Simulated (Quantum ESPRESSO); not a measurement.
# Bands by layer and vacuum level of monolayer P, strain -2 %, part 6 of 6

Aim: the bands that angle-resolved photoemission would see on monolayer P, strain -2 %, and the vacuum level.

Quantum ESPRESSO 7.5; DFT, PBEsol, plane waves, ultrasoft GBRV pseudopotentials, scalar-relativistic.

So far, gap on the k-mesh (eV): step 2 (the crystal that the slab is cut from) 0.0576; step 3 (relaxation) 0.476; step 4 (self-consistent run) 0.476.

## Step 7: Bands by layer (continued)

Peaks of A(k,E) at the labelled points: for each region the eleven nearest the zero at most, each over 6 % of that point's highest, and the highest may be left out; weight and spread sum the levels within three half widths or 0.3 eV, so near peaks share levels. Peaks of the spectral function, the first 40 of 67 rows:

```
point  weight on  E (eV)  A (1/eV)  weight near the peak  rms spread of levels (eV)
    X      total   -3.38     12.67                     2                          0
    X      total   -2.54     12.79                     2                          0
    X      total   -0.86     12.76                     2                          0
    X      total    2.14     12.59                     2                          0
    X      total    3.36     13.41                     4                      0.092
    X        top   -3.38     3.043                 0.482                          0
    X        top   -2.54     0.821                 0.127                          0
    X        top   -0.86     1.223                 0.192                          0
    X        top    2.14     2.093                 0.333                          0
    X        top    3.36     1.263                 0.638                      0.081
    X     middle   -3.38     2.735                 0.432                          0
    X     middle   -2.54     2.198                 0.343                          0
    X     middle   -0.86     3.593                 0.564                          0
    X     middle    2.14      1.45                  0.23                          0
    X     middle    3.36      1.99                 0.516                      0.091
    Γ      total   -4.38     6.281                     1                          0
    Γ      total   -3.54     6.268                     1                          0
    Γ      total    -2.2     6.434                     1                          0
    Γ      total   -1.74     6.335                     1                          0
    Γ      total       0     6.455                     1                          0
    Γ      total    0.48      6.39                     1                          0
    Γ      total     1.5     6.245                     1                          0
    Γ      total    2.84      6.41                     1                          0
    Γ        top   -4.38     1.051                 0.168                          0
    Γ        top   -3.54     0.343                 0.054                          0
    Γ        top    -2.2      1.09                  0.17                          0
    Γ        top   -1.74     0.569                 0.089                          0
    Γ        top       0     1.445                 0.224                          0
    Γ        top    0.48     1.682                 0.264                          0
    Γ        top     1.5     0.727                 0.116                          0
    Γ        top    2.84     0.729                 0.114                          0
    Γ     middle   -5.08     1.653                 0.266                          0
    Γ     middle   -4.38     0.303                 0.046                          0
    Γ     middle   -3.54     1.362                 0.218                          0
    Γ     middle    -2.2     0.396                 0.061                          0
    Γ     middle   -1.74     0.496                 0.078                          0
    Γ     middle       0     1.502                 0.234                          0
    Γ     middle    0.48     0.669                 0.103                          0
    Γ     middle     1.5     1.289                 0.207                          0
    Γ     middle    2.84      0.83                 0.129                          0
```

States with weight above 0.08 nearest the zero at X of the zone, within the window kept, -7.7 to 3.5 eV (levels that the program groups as degenerate share a row):

```
E (eV)  weight, total  weight, top  weight, middle
 -3.37           2.00         0.48            0.43
 -2.54           2.00         0.13            0.34
 -0.86           2.00         0.19            0.56
  2.15           2.00         0.33            0.23
  3.37           2.00         0.17            0.30
```

States with weight above 0.08 nearest the zero at Γ of the zone, within the window kept, -7.7 to 3.5 eV (levels that the program groups as degenerate share a row):

```
E (eV)  weight, total  weight, top  weight, middle
 -6.06           1.00         0.20            0.29
 -5.07           1.00         0.09            0.27
 -4.37           1.00         0.17            0.05
 -3.55           1.00         0.05            0.22
 -2.20           1.00         0.17            0.06
 -1.73           1.00         0.09            0.08
  0.00           1.00         0.22            0.23
  0.48           1.00         0.26            0.10
  1.49           1.00         0.12            0.21
  2.84           1.00         0.11            0.13
```

States with weight above 0.08 nearest the zero at Y of the zone, within the window kept, -7.7 to 3.5 eV (levels that the program groups as degenerate share a row):

```
E (eV)  weight, total  weight, top  weight, middle
 -4.83           2.00         0.16            0.63
 -2.82           2.00         0.21            0.37
 -2.15           2.00         0.44            0.43
  1.21           2.00         0.24            0.31
  1.62           2.00         0.23            0.26
  3.37           2.00         0.51            0.21
```

States with weight above 0.08 nearest the zero at S of the zone, within the window kept, -7.7 to 3.5 eV (levels that the program groups as degenerate share a row):

```
E (eV)  weight, total  weight, top  weight, middle
 -5.24           2.00         0.22            0.38
 -5.23           2.00         0.24            0.34
 -1.51           2.00         0.50            0.31
  2.30           2.00         0.47            0.44
```

## Step 8: Outcome

```yaml
ionisation_potential: 4.80 eV
electron_affinity_kohn_sham: 4.33 eV
```

**Reading.** The valence top of monolayer P, strain -2 % lies 4.80 eV below the vacuum and the lowest empty level 4.33 eV. The gap on the path is nearly direct (the least direct gap, at Γ, is within 0.03 eV). The scalar-relativistic gap is 0.42 eV wider than in the crystal as given, the usual direction, since the bands that disperse along the stacking narrow in few sheets; relaxation of the sheet may add to it. At 21.2 eV the valence spectrum has its highest listed peaks within 10.8 eV at 1.7 eV (P 3p), 3.4 eV (P 3p), 5.2 eV (P 3p) and 9.4 eV (P 3p). At 1486.7 eV the valence spectrum has its highest listed peaks within 15.5 eV at 1.7 eV (P 3p), 3.4 eV (P 3p), 4.5 eV (P 3s), 9.5 eV (P 3s) and 12.6 eV (P 3s). The shell named is the one with most of the intensity, cross sections included, not always the one with most states there. In the main run, from 1486.7 eV towards hard X-rays the P 3s share grows by 22 points, as its cross section falls more slowly with photon energy than those of the shells it gains on. The strain counts from the parent's lattice, not from this functional's own. The affinity uses the Kohn–Sham gap, which is too small, so the true affinity is lower and the true ionisation potential usually higher.

Measured cost of this study's runs, whether or not they are used above (P, 4 atoms, cutoff 544.2 eV), on shared hosts:

| program | run | level | k-mesh | hardware | wall time |
| --- | --- | --- | --- | --- | --- |
| Quantum ESPRESSO's pw.x | SCF | PBEsol | 8×8×6 | 4 MPI ranks of AMD EPYC 9R14 (Zen 4) | 12 s |
| Quantum ESPRESSO's pw.x | relaxation of atoms | PBEsol+D3(BJ) | 6×6×1 | 4 MPI ranks of AMD EPYC 9R14 (Zen 4) | 33 s |
| Quantum ESPRESSO's pw.x | SCF | PBEsol | 6×8×1 | 4 MPI ranks of AMD EPYC 9R14 (Zen 4) | 13 s |
| Quantum ESPRESSO's pp.x and average.x | post-processing | PBEsol | 6×8×1 | 1 thread of AMD EPYC 9R14 (Zen 4) | 2.8 s |
| Quantum ESPRESSO's projwfc.x | projections | PBEsol | 6×8×1 | 4 MPI ranks of AMD EPYC 9R14 (Zen 4) | 1.4 s |
| Quantum ESPRESSO's pw.x | bands at fixed density | PBEsol | – | 4 MPI ranks of AMD EPYC 9R14 (Zen 4) | 28 s |

Each time is that of one step. Some steps read the files of earlier runs, which need not all be listed here.

[Logs are printed without paths, hosts, clocks, repeated set-up lines and the standing remarks that a program may print on its own settings, such as how far it seeks lower states.]

[Hosts, paths, dates, database ids (printed as entryN), source tags and the programs' standing remarks are cut or masked in the printed files.]

[Maps of the electrostatic potential energy from the unnamed code leave out the sawtooth potential of an applied field or a dipole correction, so their vacuum need not be flat; work functions include it.]
